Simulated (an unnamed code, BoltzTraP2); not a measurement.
# How the level of theory moves the band edges of GaN

Aim: how much do the gap and the masses of GaN depend on the level of theory, and what does each level cost?

Calculated with the unnamed code; DFT PBEsol, scalar-relativistic, plane waves, PAW, in the first sound run; inputs show where later runs differ.

**What experiment says.**

For GaN, wurtzite (literature experimental value, sample not described, 2 K), “On the origin of Blue Luminescence in Mg doped GaN” (2017, arxiv:1708.04036) quotes earlier work: band gap (band gap at 2 K) 3.51 eV [Literature value quoted for comparison without method or sample details; may be an …].

For GaN, wurtzite (bulk crystal), “Studying electronic properties in GaN without electrical contacts using γ-γ vs e−-γ Perturbed Angular Correlations” (2019, pmc:6823545) quotes earlier work: effective mass (electron, conduction band minimum, earlier experiment) 0.2 m_e [Cited literature value; slight anisotropy neglected; sample and temperature not stated].

The database entry behind the starting cell differs from later determinations by our own check (about 0.3 % short, ideal inner coordinate), so it need not match the best structure at ambient conditions.

**1. The structure**

The structure is hexagonal, space group P6_3mc (No. 186). The conventional cell has a = 3.180 Å, b = 3.180 Å, c = 5.166 Å, α = 90.00°, β = 90.00°, γ = 120.00°. Nearest to Ga lie 4 N at 1.94 to 1.95 Å. N has 4 Ga at 1.94 to 1.95 Å nearest. Farther neighbours and most contacts between anions are not listed.

**2. The cell as tabulated**

The cell keeps its given size, so that the results do not carry the functional's error in volume. The ions relax in it.

The input, input.yaml:

```yaml
crystal:
  lattice:
    - [3.18, 0.0, 0.0]
    - [-1.59, 2.753961, 0.0]
    - [0.0, 0.0, 5.166]
  atoms:
    - { symbol: Ga, position: [0.333333, 0.666667, 0.0] }
    - { symbol: Ga, position: [0.666667, 0.333333, 0.5] }
    - { symbol: "N", position: [0.333333, 0.666667, 0.375] }
    - { symbol: "N", position: [0.666667, 0.333333, 0.875] }
kpoints:
  mp_grid: { grid: [12, 12, 6] }
hamiltonian:
  xc: pbesol
scf:
  occupations: { method: gaussian, width: 0.02 }
output:
  forces: true
  stress: true
  eigenvalues: true
  populations: true
  write_density: true
  write_potential: true
  elf: true
  volumetric_format: npy
relax:
  adjacent_minimum: "off"
  f_tol: 0.001
  max_steps: 60
```

The run is started by

```
dft run input.yaml --threads 4 --pin off --max-ram 9216MiB --backend cpu --events-out ev --progress --plain --runs-dir out
```

Numbers of over 12 decimals in the logs are rounded to 6 here.

Output:

```text
[...]
atoms:
    - { symbol: Ga, position: [0.333333, 0.666667, -0.0010513] }
    - { symbol: Ga, position: [0.666667, 0.333333, 0.498949] }
    - { symbol: N, position: [0.333333, 0.666667, 0.376051] }
    - { symbol: N, position: [0.666667, 0.333333, 0.876051] }
--- Löwdin populations: 4 sites ---
  site symbol       q [e]
     0     Ga     12.2508
     1     Ga     12.2508
     2      N      5.7119
     3      N      5.7119
  spilling = 0.002075 (of n_electrons = 36.000000)
[key lines of the parts left out:]
SCF converged after 4 iterations
Free energy (F): -8245.693153 eV
Fermi energy:    10.660906 eV
P = ⅓ Tr σ = 1.0284 GPa (10.284 kbar)
```

The job ended after 8 s (4 threads of Arm Neoverse V2, shared host; peak memory 0.42 GiB; 30 s of CPU time).

Step by step:

| step | energy less that of the first step (eV) | largest force component (eV/Å) |
| --- | --- | --- |
| 1 | 0.0000 | 0.1330 |
| 2 | -0.0007 | 0.0928 |
| 3 | -0.0014 | 0.0028 |
| 4 | -0.0014 | 0.0028 |
| 5 | -0.0014 | 0.0003 |

The run keeps the 12 symmetry operations that it works with, so distortions that break them were not tested.

Final coordinates:

```xyz
4
Lattice="3.1800 0.0000 0.0000 -1.5900 2.7540 0.0000 0.0000 0.0000 5.1660" Properties=species:S:1:pos:R:3 pbc="T T T"
Ga    0.0000    1.8360   -0.0054
Ga    1.5900    0.9180    2.5776
N     0.0000    1.8360    1.9427
N     1.5900    0.9180    4.5257
```

Numbers from this step:

| Quantity | Value |
| --- | --- |
| free energy | -8245.6932 eV |
| pressure | 1.028 GPa |
| energy per atom | -2061.4233 eV |
| volume per atom | 11.31 Å³ |
| VBM k | 0, 0, 0 |
| CBM k | 0, 0, 0 |
| gap on the ground-state mesh | 1.921 eV |
| direct gap on the ground-state mesh | 1.921 eV |

The relaxation ends 0.4 meV an atom lower, with a largest force component of 3.0e-4 eV/Å.

**3. Effective masses**

The curvature is taken from levels at small steps around each extremum, in 13 directions and at two step lengths.

The input, input.yaml:

```yaml
crystal:
  lattice:
    - [3.1800001247, 0.0, 0.0]
    - [-1.5900000623, 2.753960892, 0.0]
    - [0.0, 0.0, 5.166]
  atoms:
    - { symbol: Ga, position: [0.3333333333, 0.6666666667, -0.0010513038] }
    - { symbol: Ga, position: [0.6666666667, 0.3333333333, 0.4989486962] }
    - { symbol: "N", position: [0.3333333333, 0.6666666667, 0.3760513038] }
    - { symbol: "N", position: [0.6666666667, 0.3333333333, 0.8760513038] }
kpoints:
  mp_grid: { grid: [12, 12, 6] }
hamiltonian:
  xc: pbesol
scf:
  occupations: { method: gaussian, width: 0.01 }
  n_extra_bands: 10
output:
  eigenvalues: true
  eigenstates:
    kpoints:
      - [0.0, 0.0, 0.0]
      - [0.004048902, -0.002024451, 0.0]
      - [0.0, 0.003506452, 0.0]
      - [0.0, 0.0, 0.006577555]
      - [0.002863006, 0.001047933, 0.0]
      - [0.002863006, -0.003910939, 0.0]
      - [0.002863006, -0.001431503, 0.004651034]
      - [0.002863006, -0.001431503, -0.004651034]
      [... 98 more points cut here ...]
checkpoint:
  read: start.run
  write: ck
  compress: false
  write_wavefunctions: false
  write_every: 100000
```

Output:

```text
Warning: checkpoint.read: basis.xc_grid differs: saved 2, current 1 (points along each axis for each point of the dense box; where the key is left out runs that use forces, runs that use the stress, dielectric runs by a finite field, finite-displacement phonons, runs of phonons.displacement_patterns under a GGA or a meta-GGA, phonons by method: dfpt, dielectric runs by the response, runs on support functions, runs on [...]
[...]
--- Band table (eV; the first three rows and the last of 76) ---
  k-point 0: bands = [... 14 lower, 8.6378, 9.6742, 9.7003, 9.7003, 11.6214, 13.9109, 18.8656, 19.5272, ... 6 higher]
  k-point 1: bands = [... 14 lower, 8.7057, 8.8576, 9.6260, 9.6260, 12.3045, 13.9683, 18.6703, 19.5581, ... 6 higher]
  k-point 2: bands = [... 14 lower, 8.8930, 8.8930, 9.4244, 9.4244, 13.2950, 14.0667, 18.2630, 18.6894, ... 6 higher]
  k-point 75: bands = [... 14 lower, 5.4031, 5.4031, 8.2104, 8.2104, 16.0993, 16.0993, 16.9351, 16.9351, ... 6 higher]
[key lines of the parts left out:]
SCF converged after 6 iterations
Free energy (F): -8245.693148 eV
Fermi energy:    10.660846 eV
```

Wall time 4.6 s (4 threads); peak memory 0.41 GiB; 17 s of CPU time.

Numbers from this step:

* free energy: -8245.6931 eV
* gap: 1.921 eV
* least direct gap at the extrema: 1.921 eV

Principal masses from central differences at 0.008 and 0.03 1/Å; none where several bands meet, where no mass tensor could be fitted or where the gap at the point is too small for a parabola. Band extrema:

| band | point | k1 | k2 | k3 | valleys in the zone | degeneracy | E - E_VBM (eV) | direct gap there (eV) | m1 (m_e) | m2 (m_e) | m3 (m_e) | DOS mass of one valley (m_e) | conductivity mass (m_e) | non-parabolicity (1/eV) |
| --- | --- | --- | --- | --- | --- | --- | --- | --- | --- | --- | --- | --- | --- | --- |
| conduction | Γ | 0 | 0 | 0 | 1 | 1 | 1.921 | 1.921 | 0.159 | 0.175 | 0.175 | 0.17 | 0.17 | - |
| valence | Γ | 0 | 0 | 0 | 1 | 2 | 0 | 1.921 | - | - | - | - | - | - |

The refined gap is 1.921 eV, within a few meV of the value on the ground-state mesh.

**4. Self-consistent run, PBE with spin–orbit coupling**

This step: DFT PBE, spin-orbit coupling, plane waves, PAW (unnamed code).

input.yaml, the sections that differ from step 3:

```yaml
hamiltonian:
  xc: pbe
  pseudopotentials: { kind: paw_fr }
scf:
  occupations: { method: gaussian, width: 0.01 }
output:
  forces: true
  stress: true
  eigenvalues: true
  populations: true
magnetization:
  noncollinear: true
  spin_orbit: true
# crystal, kpoints: as in step 3
# checkpoint: removed
```

Output:

```text
[...]
non-collinear run that drives no moment, with spin-orbit: no starting moment large enough to seed its density (crystal.atoms[].spin), no starting occupations that ask for one, no magnetisation constraint and no magnetic field, so the semilocal B_xc is pinned to zero
Crystal: 4 atoms, lattice volume = 45.242 Å³
[...]
k-point 2: bands = [... 32 lower, 9.5612, 9.5612, 9.5741, 9.5741, 13.4900, 13.4900, 14.2848, 14.2848, ... 4 higher]
  k-point 75: bands = [... 32 lower, 8.3621, 8.3621, 8.3689, 8.3689, 16.3219, 16.3219, 16.3466, 16.3466, ... 4 higher]
--- Löwdin populations: 4 sites ---
  site symbol       q [e]
     0     Ga     12.2244
     1     Ga     12.2244
     2      N      5.7387
     3      N      5.7387
  spilling = 0.002054 (of n_electrons = 36.000000)
[key lines of the parts left out:]
SCF converged after 8 iterations
Magnetization: |M| = 0.0000 μB,  M = (+0.0000, +0.0000, +0.0000) μB
Free energy (F): -8335.959152 eV
Fermi energy:    10.831077 eV
P = ⅓ Tr σ = 7.2707 GPa (72.707 kbar)
```

Elapsed: 11 s, on 4 threads; peak memory 0.67 GiB; 43 s of CPU time.

This step gave:

```yaml
free_energy: -8335.9592 eV
pressure: 7.271 GPa
energy_per_atom: -2083.9898 eV
gap_on_the_ground_state_mesh: 1.975 eV
direct_gap_on_the_ground_state_mesh: 1.975 eV
```

Between step 3 and this run (PBE spin-orbit and other band count) the value for the gap on the ground-state mesh moves from 1.92 eV to 1.98 eV.

**5. Effective masses, PBE with spin–orbit coupling**

input.yaml, the sections that differ from step 4:

```yaml
scf:
  occupations: { method: gaussian, width: 0.01 }
  n_extra_bands: 20
output:
  eigenvalues: true
  eigenstates:
    kpoints:
      - [0.0, 0.0, 0.0]
      - [0.004048902, -0.002024451, 0.0]
      - [0.0, 0.003506452, 0.0]
      - [0.0, 0.0, 0.006577555]
      - [0.002863006, 0.001047933, 0.0]
      - [0.002863006, -0.003910939, 0.0]
      - [0.002863006, -0.001431503, 0.004651034]
      - [0.002863006, -0.001431503, -0.004651034]
      [... 98 more points cut here ...]
checkpoint:
  read: start.run
  write: ck
  compress: false
  write_wavefunctions: false
  write_every: 100000
# crystal, kpoints, hamiltonian, magnetization: as in step 4
```

Output:

```text
[...]
Crystal: 4 atoms, lattice volume = 45.242 Å³
Basis set: ecut = 420 eV, 881 PW (Γ)
Bands: 56, of which v1, the nominal top of the filled ones, is band 36 counted from 1 (35 counted from 0)
Symmetry: 12 space group operations + 12 with time reversal
[...]
k-points: 76 of 864 (time reversal used)
[...]
k-point 0: bands = [... 32 lower, 9.8392, 9.8392, 9.8436, 9.8436, 11.8186, 11.8186, 14.1351, 14.1351, ... 16 higher]
  k-point 1: bands = [... 32 lower, 9.7630, 9.7630, 9.7711, 9.7711, 12.4956, 12.4956, 14.1915, 14.1915, ... 16 higher]
  k-point 2: bands = [... 32 lower, 9.5613, 9.5613, 9.5741, 9.5741, 13.4901, 13.4901, 14.2848, 14.2848, ... 16 higher]
  k-point 75: bands = [... 32 lower, 8.3622, 8.3622, 8.3689, 8.3689, 16.3219, 16.3219, 16.3466, 16.3466, ... 16 higher]
[key lines of the parts left out:]
SCF converged after 2 iterations
Magnetization: |M| = 0.0000 μB,  M = (+0.0000, +0.0000, +0.0000) μB
Free energy (F): -8335.959142 eV
Fermi energy:    10.831105 eV
```

It took 23 s on 4 threads; peak memory 0.7 GiB.

This step gave:

- free energy: -8335.9591 eV
- gap: 1.975 eV
- valence splittings: 0.0043, 0.0297 eV below the top, at the valence-band maximum
- least direct gap at the extrema: 1.975 eV

Principal masses from central differences at 0.008 and 0.03 1/Å; none where several bands meet, where no mass tensor could be fitted or where the gap at the point is too small for a parabola; none for the valence maximum, since another band lies close below it and the curvature changes within a few kT or between the two step lengths. Band extrema:

| band | point | k1 | k2 | k3 | valleys in the zone | degeneracy | E - E_VBM (eV) | direct gap there (eV) | m1 (m_e) | m2 (m_e) | m3 (m_e) | DOS mass of one valley (m_e) | conductivity mass (m_e) | non-parabolicity (1/eV) |
| --- | --- | --- | --- | --- | --- | --- | --- | --- | --- | --- | --- | --- | --- | --- |
| conduction | Γ | 0 | 0 | 0 | 1 | 2 | 1.975 | 1.975 | 0.162 | 0.179 | 0.179 | 0.174 | 0.173 | - |
| valence | Γ | 0 | 0 | 0 | 1 | 2 | 0 | 1.975 | - | - | - | - | - | - |

The gap goes from 1.92 eV at the first level to 1.98 eV.

**6. Self-consistent run, BLYP**

This step: DFT BLYP, scalar-relativistic, plane waves, PAW (unnamed code).

input.yaml, the sections that differ from step 5:

```yaml
hamiltonian:
  xc: blyp
scf:
  occupations: { method: gaussian, width: 0.01 }
output:
  forces: true
  stress: true
  eigenvalues: true
  populations: true
# crystal, kpoints: as in step 5
# magnetization: removed
# checkpoint: removed
```

Output:

```text
[...]
Crystal: 4 atoms, lattice volume = 45.242 Å³
Basis set: ecut = 420 eV, 881 PW (Γ), exchange–correlation on 48×48×72 points (8 copies of the dense FFT grid, shifted against one another)
Bands: 22, of which v1, the nominal top of the filled ones, is band 18 counted from 1 (17 counted from 0)
Symmetry: 12 space group operations
[...]
k-points: 76 of 864 (time reversal used)
[...]
k-point 2: bands = [... 14 lower, 9.4264, 9.4264, 9.9454, 9.9454, 13.9321, 14.7060, 18.9997, 19.4010]
  k-point 75: bands = [... 14 lower, 6.0793, 6.0793, 8.7536, 8.7536, 16.7806, 16.7806, 17.7812, 17.7812]
--- Löwdin populations: 4 sites ---
  site symbol       q [e]
     0     Ga     12.2061
     1     Ga     12.2061
     2      N      5.7580
     3      N      5.7580
  spilling = 0.001998 (of n_electrons = 36.000000)
[key lines of the parts left out:]
SCF converged after 7 iterations
Free energy (F): -8358.063782 eV
Fermi energy:    11.254998 eV
P = ⅓ Tr σ = 12.9796 GPa (129.796 kbar)
```

Wall time 2.1 s (4 threads); peak memory 0.4 GiB; 7.6 s of CPU time.

This step gave:

```
free energy                         : -8358.0638 eV
pressure                            : 12.98 GPa
energy per atom                     : -2089.5159 eV
gap on the ground-state mesh        : 2.080 eV
direct gap on the ground-state mesh : 2.080 eV
```

For the gap on the ground-state mesh, step 3 gave 1.92 eV; this run, with BLYP and other band count, gives 2.08 eV.

**7. Curvature at the band edges, BLYP**

Against step 3, at the same geometry, the functional changes.

input.yaml, the sections that differ from step 6:

```yaml
scf:
  occupations: { method: gaussian, width: 0.01 }
  n_extra_bands: 10
output:
  eigenvalues: true
  eigenstates:
    kpoints:
      - [0.0, 0.0, 0.0]
      - [0.004048902, -0.002024451, 0.0]
      - [0.0, 0.003506452, 0.0]
      - [0.0, 0.0, 0.006577555]
      - [0.002863006, 0.001047933, 0.0]
      - [0.002863006, -0.003910939, 0.0]
      - [0.002863006, -0.001431503, 0.004651034]
      - [0.002863006, -0.001431503, -0.004651034]
      [... 98 more points cut here ...]
checkpoint:
  read: start.run
  write: ck
  compress: false
  write_wavefunctions: false
  write_every: 100000
# crystal, kpoints, hamiltonian: as in step 6
```

Total energies of two functionals don't compare.

Output:

```text
[...]
Crystal: 4 atoms, lattice volume = 45.242 Å³
Basis set: ecut = 420 eV, 881 PW (Γ), exchange–correlation on 48×48×72 points (8 copies of the dense FFT grid, shifted against one another)
Bands: 28, of which v1, the nominal top of the filled ones, is band 18 counted from 1 (17 counted from 0)
Symmetry: 12 space group operations
[...]
k-points: 76 of 864 (time reversal used)
[...]
--- Band table (eV; the first three rows and the last of 76) ---
  k-point 0: bands = [... 14 lower, 9.1772, 10.1910, 10.2151, 10.2151, 12.2949, 14.5504, 19.6083, 20.1770, ... 6 higher]
  k-point 1: bands = [... 14 lower, 9.2436, 9.4064, 10.1425, 10.1425, 12.9513, 14.6082, 19.4115, 20.2137, ... 6 higher]
  k-point 2: bands = [... 14 lower, 9.4264, 9.4264, 9.9453, 9.9453, 13.9321, 14.7060, 18.9997, 19.4010, ... 6 higher]
  k-point 75: bands = [... 14 lower, 6.0793, 6.0793, 8.7536, 8.7536, 16.7806, 16.7806, 17.7812, 17.7812, ... 6 higher]
[key lines of the parts left out:]
SCF converged after 2 iterations
Free energy (F): -8358.063782 eV
Fermi energy:    11.254990 eV
```

Run time: 4 s. Hardware: 4 threads; peak memory 0.41 GiB.

This step gave:

```yaml
gap: 2.080 eV
least_direct_gap_at_the_extrema: 2.080 eV
```

Principal masses from central differences at 0.008 and 0.03 1/Å; none where several bands meet, where no mass tensor could be fitted or where the gap at the point is too small for a parabola. Band extrema:

| band | point | k1 | k2 | k3 | valleys in the zone | degeneracy | E - E_VBM (eV) | direct gap there (eV) | m1 (m_e) | m2 (m_e) | m3 (m_e) | DOS mass of one valley (m_e) | conductivity mass (m_e) | non-parabolicity (1/eV) |
| --- | --- | --- | --- | --- | --- | --- | --- | --- | --- | --- | --- | --- | --- | --- |
| conduction | Γ | 0 | 0 | 0 | 1 | 1 | 2.08 | 2.08 | 0.171 | 0.189 | 0.189 | 0.183 | 0.182 | - |
| valence | Γ | 0 | 0 | 0 | 1 | 2 | 0 | 2.08 | - | - | - | - | - | - |

The gap goes from 1.92 eV at the first level to 2.08 eV.

**8. Self-consistent run, r2SCAN**

The same cell under r2SCAN, with the cutoff that its files recommend.

This step: DFT r2SCAN, scalar-relativistic, plane waves, PAW (unnamed code).

input.yaml, the sections that differ from step 7:

```yaml
hamiltonian:
  xc: r2scan
scf:
  occupations: { method: gaussian, width: 0.01 }
output:
  forces: true
  stress: true
  eigenvalues: true
  populations: true
# crystal, kpoints: as in step 7
# checkpoint: removed
```

Output:

```text
[...]
Crystal: 4 atoms, lattice volume = 45.242 Å³
Basis set: ecut = 500 eV, 1129 PW (Γ), exchange–correlation on 96×96×160 points (64 copies of the dense FFT grid, shifted against one another)
Bands: 22, of which v1, the nominal top of the filled ones, is band 18 counted from 1 (17 counted from 0)
Symmetry: 12 space group operations
[...]
k-point 2: bands = [... 14 lower, 8.7432, 8.7432, 9.2841, 9.2841, 13.6699, 14.5528, 18.9494, 19.3852]
  k-point 75: bands = [... 14 lower, 5.2411, 5.2411, 8.0447, 8.0447, 16.6540, 16.6540, 17.4763, 17.4763]
--- Löwdin populations: 4 sites ---
  site symbol       q [e]
     0     Ga     12.1734
     1     Ga     12.1734
     2      N      5.7853
     3      N      5.7853
  spilling = 0.002296 (of n_electrons = 36.000000)
[key lines of the parts left out:]
SCF converged after 8 iterations
Free energy (F): -8352.773469 eV
Fermi energy:    10.762386 eV
P = ⅓ Tr σ = 1.0686 GPa (10.686 kbar)
```

The job ended after 4.8 s (4 threads; peak memory 0.5 GiB; 18 s of CPU time).

Numbers from this step:

| Quantity | Value |
| --- | --- |
| free energy | -8352.7735 eV |
| pressure | 1.069 GPa |
| energy per atom | -2088.1934 eV |
| gap on the ground-state mesh | 2.397 eV |
| direct gap on the ground-state mesh | 2.397 eV |

Against step 6 (now r2SCAN and cutoff 500 eV), the gap on the ground-state mesh goes from 2.08 to 2.40 eV and the pressure goes from 13.0 GPa to 1.07 GPa.

[end of part 1 of 2]

[Launcher and loader lines and one remark on files are left out of these logs.]

[Logs are printed without paths, hosts, clocks, repeated set-up lines and the standing remarks that a program may print on its own settings, such as how far it seeks lower states.]

[Hosts, paths, dates, database ids (printed as entryN), source tags and the programs' standing remarks are cut or masked in the printed files.]
